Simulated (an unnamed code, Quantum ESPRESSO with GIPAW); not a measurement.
**How far relaxation moves the shieldings of SiS2**

Shieldings are sensitive to bond lengths. How much do they change when the atoms of SiS2 are relaxed?

Main program and level: Quantum ESPRESSO with GIPAW 8.0dev (patched build); DFT, PBEsol, plane-wave PAW (pslibrary 1.0.0 recipes), relaxation.

### Step 1. The structure

It takes space group I-42d (No. 122, tetragonal). Conventional cell: a = 5.420 Å, b = 5.420 Å, c = 8.718 Å, α = 90.00°, β = 90.00°, γ = 90.00°. S has 2 Si at 2.13 Å nearest. Nearest to Si lie 4 S at 2.13 Å. Farther neighbours and most contacts between anions are not listed.

### Step 2. Relaxation

The atoms that the input leaves free are moved downhill until their forces fall under the threshold; the cell stays fixed.

relax.in

```
&control
  calculation = 'relax'
  prefix = 'x'
  outdir = './tmp/'
  pseudo_dir = './'
  nstep = 50
  forc_conv_thr = 6.0d-04
  etot_conv_thr = 1.0d-05
/
&system
  ibrav = 0
  nat = 6
  ntyp = 2
  ecutwfc = 50
  ecutrho = 330
  nbnd = 16
/
&electrons
  conv_thr = 1.0d-08
  mixing_beta = 0.7
  electron_maxstep = 100
/
&ions
/
ATOMIC_SPECIES
  S 32.060 S.pbesol-n-kjpaw_psl.1.0.0-gipaw.UPF
  Si 28.085 Si.pbesol-n-kjpaw_psl.1.0.0-gipaw.UPF
CELL_PARAMETERS angstrom
  -2.71000000 2.71000000 4.35900000
  2.71000000 -2.71000000 4.35900000
  2.71000000 2.71000000 -4.35900000
ATOMIC_POSITIONS crystal
  S 0.10220000 0.62500000 0.97720000
  S 0.87500000 0.89780000 0.52280000
  S 0.64780000 0.12500000 0.02280000
  S 0.37500000 0.35220000 0.47720000
  Si 0.75000000 0.25000000 0.50000000
  Si 0.00000000 0.00000000 0.00000000
K_POINTS automatic
  5 5 5 0 0 0
```

Started as:

```console
$ mpirun -np 4 pw.x -nk 4 -in relax.in > relax.out
```

The program printed:

```text
using ibrav=0 with symmetry is DISCOURAGED, use correct ibrav instead

     bravais-lattice index     =            0
     lattice parameter (alat)  =      10.9684  a.u.
     unit-cell volume          =     864.1359 (a.u.)^3
     number of atoms/cell      =            6
     number of atomic types    =            2
     number of electrons       =        32.00
     number of Kohn-Sham states=           16
     kinetic-energy cutoff     =      50.0000  Ry
     charge density cutoff     =     330.0000  Ry
     scf convergence threshold =      1.0E-08
     mixing beta               =       0.7000
     number of iterations used =            8  plain     mixing
     energy convergence thresh.=      1.0E-05
     force convergence thresh. =      6.0E-04
     Exchange-correlation= SLA-PW-PSX-PSC
                           (   1   4  10   8   0   0   0)
     nstep                     =           50

     celldm(1)=  10.968404  celldm(2)=   0.000000  celldm(3)=   0.000000
     celldm(4)=   0.000000  celldm(5)=   0.000000  celldm(6)=   0.000000

     crystal axes: (cart. coord. in units of alat)
               a(1) = (  -0.466901   0.466901   0.751004 )
               a(2) = (   0.466901  -0.466901   0.751004 )
               a(3) = (   0.466901   0.466901  -0.751004 )

     reciprocal axes: (cart. coord. in units 2 pi/alat)
               b(1) = (  0.000000  1.070891  0.665775 )
               b(2) = (  1.070891  0.000000  0.665775 )
               b(3) = (  1.070891  1.070891  0.000000 )

     PseudoPot. # 1 for S  read from file:
     ./S.pbesol-n-kjpaw_psl.1.0.0-gipaw.UPF

     PseudoPot. # 2 for Si read from file:
     ./Si.pbesol-n-kjpaw_psl.1.0.0-gipaw.UPF

     atomic species   valence    mass     pseudopotential
     S                 6.00    32.06000     S ( 1.00)
     Si                4.00    28.08500     Si( 1.00)

      8 Sym. Ops. (no inversion) found ( 4 have fractional translation)

   Cartesian axes

     site n.     atom                  positions (alat units)
         1        S      tau(   1) = (   0.7003513   0.2121598  -0.1877510  )
         2        S      tau(   2) = (   0.2547411   0.2334504   0.9387551  )
         3        S      tau(   3) = (  -0.2334504   0.2547411   0.5632530  )
         4        S      tau(   4) = (   0.2121598   0.2334504   0.1877510  )
         5        Si     tau(   5) = (   0.0000000   0.4669009   0.3755020  )
         6        Si     tau(   6) = (   0.0000000   0.0000000   0.0000000  )

     number of k points=    18
                       cart. coord. in units 2pi/alat
        k(    1) = (   0.0000000   0.0000000   0.0000000), wk =   0.0160000
        k(    2) = (   0.2141782   0.2141782  -0.0000000), wk =   0.0640000
        k(    3) = (   0.4283564   0.4283564  -0.0000000), wk =   0.0640000
        k(    4) = (   0.2141782   0.0000000   0.1331551), wk =   0.1280000
        k(    5) = (   0.4283564   0.2141782   0.1331551), wk =   0.2560000
        k(    6) = (   0.6425346   0.4283564   0.1331551), wk =   0.1280000
        k(    7) = (   0.4283564   0.0000000   0.2663101), wk =   0.1280000
        k(    8) = (   0.6425346   0.2141782   0.2663101), wk =   0.2560000
        k(    9) = (   0.2141782  -0.2141782   0.2663101), wk =   0.1280000
        k(   10) = (   0.4283564   0.4283564   0.2663101), wk =   0.1280000
[...]
k(   14) = (  -0.8567129  -0.2141782  -0.1331551), wk =   0.1280000
        k(   15) = (   0.0000000   0.4283564   0.0000000), wk =   0.0640000
        k(   16) = (   0.2141782   0.6425346   0.0000000), wk =   0.1280000
        k(   17) = (   0.0000000   0.0000000   0.5326203), wk =   0.0320000
        k(   18) = (  -0.0000000   0.8567129  -0.0000000), wk =   0.0640000

     Dense  grid:    87551 G-vectors     FFT dimensions: (  64,  64,  64)

     Smooth grid:    41249 G-vectors     FFT dimensions: (  60,  60,  50)

     Initial potential from superposition of free atoms

     starting charge      31.9988, renormalised to      32.0000
     Starting wfcs are   24 randomized atomic wfcs

     Self-consistent Calculation

     iteration #  1     ecut=    50.00 Ry     beta= 0.70
     Davidson diagonalization with overlap
     ethr =  1.00E-02,  avg # of iterations =  2.0

     Threshold (ethr) on eigenvalues was too large:
     Diagonalizing with lowered threshold

     Davidson diagonalization with overlap
     ethr =  6.65E-04,  avg # of iterations =  2.1

     total energy              =    -351.47541370 Ry
     estimated scf accuracy    <       0.19577712 Ry

     iteration #  2     ecut=    50.00 Ry     beta= 0.70
     Davidson diagonalization with overlap
     ethr =  6.12E-04,  avg # of iterations =  2.4

     total energy              =    -351.52212870 Ry
     estimated scf accuracy    <       0.04780615 Ry

     iteration #  3     ecut=    50.00 Ry     beta= 0.70
     Davidson diagonalization with overlap
     ethr =  1.49E-04,  avg # of iterations =  2.0

     total energy              =    -351.52980001 Ry
     estimated scf accuracy    <       0.00134747 Ry

     iteration #  4     ecut=    50.00 Ry     beta= 0.70
     Davidson diagonalization with overlap
     ethr =  4.21E-06,  avg # of iterations =  4.8

     total energy              =    -351.53035873 Ry
     estimated scf accuracy    <       0.00104741 Ry

[...]
Threshold (ethr) on eigenvalues was too large:
     Diagonalizing with lowered threshold

[...]
End of self-consistent calculation
     [one-electron energies left out]

!    total energy              =    -351.53100598 Ry
     total all-electron energy =     -4346.850778 Ry
[...]
The total energy is the sum of the following terms:
     one-electron contribution =       1.80596908 Ry
     hartree contribution      =      14.77249363 Ry
     xc contribution           =     -32.47551347 Ry
     ewald contribution        =     -86.98595267 Ry
     one-center paw contrib.   =    -248.64800254 Ry

     convergence has been achieved in   7 iterations

     Forces acting on atoms (cartesian axes, Ry/au):

[...]
Total force =     0.006865     Total SCF correction =     0.000041
     Energy error            =      1.4E-04 Ry
     Gradient error          =      3.4E-03 Ry/Bohr

     number of scf cycles    =   3
     number of bfgs steps    =   2

     energy             old  =    -351.5308702619 Ry
     energy             new  =    -351.5310059844 Ry

     CASE: energy            _new < energy            _old

     new trust radius        =       0.0116134659 bohr
     new conv_thr            =       0.0000000006 Ry

ATOMIC_POSITIONS (crystal)
[...]
XML data file
     NEW-OLD atomic charge density approx. for the potential

     Self-consistent Calculation

[...]
Threshold (ethr) on eigenvalues was too large:
     Diagonalizing with lowered threshold

[...]
End of self-consistent calculation
     [one-electron energies left out]

!    total energy              =    -351.53110035 Ry
     total all-electron energy =     -4346.850872 Ry
[...]
The total energy is the sum of the following terms:
     one-electron contribution =       2.01839169 Ry
     hartree contribution      =      14.67186980 Ry
     xc contribution           =     -32.46224173 Ry
     ewald contribution        =     -87.11331686 Ry
     one-center paw contrib.   =    -248.64580324 Ry

     convergence has been achieved in   7 iterations

     Forces acting on atoms (cartesian axes, Ry/au):

[...]
Total force =     0.001205     Total SCF correction =     0.000027
     Energy error            =      9.4E-05 Ry
     Gradient error          =      6.0E-04 Ry/Bohr

     number of scf cycles    =   4
     number of bfgs steps    =   3

     energy             old  =    -351.5310059844 Ry
     energy             new  =    -351.5311003488 Ry

     CASE: energy            _new < energy            _old

     new trust radius        =       0.0024732415 bohr
     new conv_thr            =       0.0000000001 Ry

ATOMIC_POSITIONS (crystal)
[...]
XML data file
     NEW-OLD atomic charge density approx. for the potential

     Self-consistent Calculation

[...]
Threshold (ethr) on eigenvalues was too large:
     Diagonalizing with lowered threshold

[...]
total energy              =    -351.53110355 Ry
[...]
iteration #  3     ecut=    50.00 Ry     beta= 0.70
     Davidson diagonalization with overlap
     ethr =  4.15E-10,  avg # of iterations =  2.0

     total energy              =    -351.53110358 Ry
     estimated scf accuracy    <          4.5E-09 Ry

     iteration #  4     ecut=    50.00 Ry     beta= 0.70
     Davidson diagonalization with overlap
     ethr =  1.41E-11,  avg # of iterations =  5.7

     total energy              =    -351.53110358 Ry
     estimated scf accuracy    <          5.3E-09 Ry

     iteration #  5     ecut=    50.00 Ry     beta= 0.70
     Davidson diagonalization with overlap
     ethr =  1.41E-11,  avg # of iterations =  3.0

     total energy              =    -351.53110358 Ry
     estimated scf accuracy    <       0.00000001 Ry

     iteration #  6     ecut=    50.00 Ry     beta= 0.70
     Davidson diagonalization with overlap
     ethr =  1.41E-11,  avg # of iterations =  2.0

     total energy              =    -351.53110358 Ry
     estimated scf accuracy    <          2.4E-09 Ry

     iteration #  7     ecut=    50.00 Ry     beta= 0.70
     Davidson diagonalization with overlap
     ethr =  7.41E-12,  avg # of iterations =  2.6

     End of self-consistent calculation
     [one-electron energies left out]

!    total energy              =    -351.53110358 Ry
     total all-electron energy =     -4346.850875 Ry
     estimated scf accuracy    <          6.7E-12 Ry

     The total energy is the sum of the following terms:
     one-electron contribution =       2.06342834 Ry
     hartree contribution      =      14.65054178 Ry
     xc contribution           =     -32.45942505 Ry
     ewald contribution        =     -87.14030774 Ry
     one-center paw contrib.   =    -248.64534090 Ry

     convergence has been achieved in   7 iterations

     Forces acting on atoms (cartesian axes, Ry/au):

[...]
atom    2 type  1   force =    -0.00002264   -0.00000000    0.00000000
     atom    3 type  1   force =    -0.00000000   -0.00002264    0.00000000
     atom    4 type  1   force =     0.00002264    0.00000000   -0.00000000
     atom    5 type  2   force =     0.00000000    0.00000000   -0.00000000
     atom    6 type  2   force =    -0.00000000   -0.00000000   -0.00000000

     Total force =     0.000045     Total SCF correction =     0.000003
     Energy error            =      3.2E-06 Ry
     Gradient error          =      2.3E-05 Ry/Bohr

     bfgs converged in   5 scf cycles and   4 bfgs steps
     (criteria: energy <  1.0E-05 Ry, force <  6.0E-04 Ry/Bohr)

     End of BFGS Geometry Optimization

     Final energy             =    -351.5311035788 Ry

     File ./tmp/x.bfgs deleted, as requested
Begin final coordinates

ATOMIC_POSITIONS (crystal)
[...]
S                0.8750000000        0.8949815473        0.5199815473
S                0.6449815473        0.1250000000        0.0199815473
S                0.3750000000        0.3550184527        0.4800184527
Si               0.7500000000        0.2500000000        0.5000000000
Si               0.0000000000       -0.0000000000        0.0000000000
End final coordinates

     XML data file, charge density, pseudopotentials, collected wavefunctions

   JOB DONE.
```

Run time: 99 s. Hardware: 4 MPI ranks of Arm Neoverse V1, shared host; peak memory 0.71 GiB.

Relaxation path:

| step | energy less that of the first step (eV) | largest force (eV/Å) |
| --- | --- | --- |
| 1 | 0.0000 | 0.1810 |
| 2 | -0.0024 | 0.1367 |
| 3 | -0.0042 | 0.0883 |
| 4 | -0.0055 | 0.0155 |
| 5 | -0.0055 | 0.0006 |

The atoms that moved most (Å):

| atom | dx | dy | dz | length |
| --- | --- | --- | --- | --- |
| S2 | -0.015 | 0.000 | 0.000 | 0.015 |
| S1 | 0.000 | 0.015 | 0.000 | 0.015 |
| S3 | 0.000 | -0.015 | 0.000 | 0.015 |
| S4 | 0.015 | 0.000 | 0.000 | 0.015 |

The relaxed structure:

```
CELL_PARAMETERS angstrom
-2.71000 2.71000 4.35900
2.71000 -2.71000 4.35900
2.71000 2.71000 -4.35900
ATOMIC_POSITIONS crystal
S 0.10502 0.62500 0.98002
S 0.87500 0.89498 0.51998
S 0.64498 0.12500 0.01998
S 0.37500 0.35502 0.48002
Si 0.75000 0.25000 0.50000
Si 0.00000 0.00000 0.00000
```

The relaxation ends 0.9 meV an atom lower, with a largest force of 5.8e-4 eV/Å.

### Step 3. Shieldings on the relaxed structure

The current that a uniform magnetic field induces gives the shielding at each nucleus.

pw.x and gipaw.x (a patched development version of Quantum ESPRESSO), PBEsol, 55 Ry, mesh 6×6×6.

nmr.in

```
&inputgipaw
  job = 'nmr'
  prefix = 'x'
  tmp_dir = './tmp/'
  restart_mode = 'from_scratch'
  verbosity = 'low'
  q_gipaw = 0.01
  spline_ps = .true.
  conv_threshold = 1.0d-11
  use_nmr_macroscopic_shape = .false.
  pawproj(1) = .true.
  pawproj(2) = .true.
/
```

Started as:

```console
$ mpirun -np 4 gipaw.x -in nmr.in > nmr.out
```

The program printed:

```text
[banner, memory and clock lines left out]
[a note of our patched build left out]

     Parallelizing q-star over 1 images

     IMPORTANT: XC functional enforced from input :
     Exchange-correlation= PBESOL
                           (   1   4  10   8   0   0   0)
     Any further DFT definition will be discarded
     Please, verify this is what you really want

[...]
alpha_pv=     28.7026 eV

     spline_ps is .false., expect some extrapolation errors

     q-space interpolation up to    66.00 Rydberg

     GIPAW job: nmr
     NMR macroscopic correction: no
[...]
Computing the magnetic susceptibility     isolve=0    ethr=  0.1000E-10
     Starting from scratch
     k-point #    1 of    30      pool #  1    cpu time:       1.2
[...]
End of magnetic susceptibility calculation

     f-sum rule (1st term):
           -34.2458         -0.0000          0.0000
            -0.0000        -34.2458         -0.0000
             0.0000          0.0000        -34.2308

     f-sum rule (2nd term):
[...]
Atom  4  S   pos: (  0.214792  0.233450  0.187751)  para_lq sigma:         125.45
[...]
Atom  5  Si  pos: (  0.000000  0.466901  0.375502)  para_lq sigma:          25.69
[...]
Atom  6  Si  pos: (  0.000000  0.000000  0.000000)  para_lq sigma:          25.69
[...]
Total NMR chemical shifts in ppm: ---------------------------------------
     (adopting the Simpson convention for anisotropy and asymmetry)-----------

     Atom  1  S   pos: (  0.700351  0.214792 -0.187751)  Total sigma:         410.91
[...]
S       1    anisotropy:   -101.92    eta:    0.8570
[...]
Atom  2  S   pos: (  0.252109  0.233450  0.938755)  Total sigma:         410.91
[...]
Atom  3  S   pos: ( -0.233450  0.252109  0.563253)  Total sigma:         410.91
[...]
Atom  4  S   pos: (  0.214792  0.233450  0.187751)  Total sigma:         410.91
[...]
Atom  5  Si  pos: (  0.000000  0.466901  0.375502)  Total sigma:         309.18
[...]
Si      5    anisotropy:     64.10    eta:    0.0000
[...]
Atom  6  Si  pos: (  0.000000  0.000000  0.000000)  Total sigma:         309.18
[...]
```

It took 9.2 min on 4 MPI ranks; peak memory 0.45 GiB; 37 min of CPU time.

Before and after:

| site | atom no. | mean bond before (Å) | after (Å) | σ_iso before (ppm) | after (ppm) |
| --- | --- | --- | --- | --- | --- |
| S | 1 | 2.131 | 2.140 | 420.9 | 410.9 |
| Si | 5 | 2.131 | 2.140 | 312.0 | 309.2 |

### Step 4. What came out

| Item | Value |
| --- | --- |
| σ_iso of S | 410.9 ppm |
| σ_iso of Si | 309.2 ppm |

In words: The largest change of shielding is -10.0 ppm, on S. The largest move of an atom is 0.015 Å in the cell's frame. This build of gipaw.x prints that it is not audited and that its numbers are no references by themselves. The session's other runs are not shown; 0 of its 14 runs failed.

[Banner, clock, file and message-heading lines were taken out of the pw.x and gipaw.x logs.]

[Logs are printed without paths, hosts, clocks, repeated set-up lines and the standing remarks that a program may print on its own settings, such as how far it seeks lower states.]

[Hosts, paths, dates, database ids (printed as entryN), source tags and the programs' standing remarks are cut or masked in the printed files.]
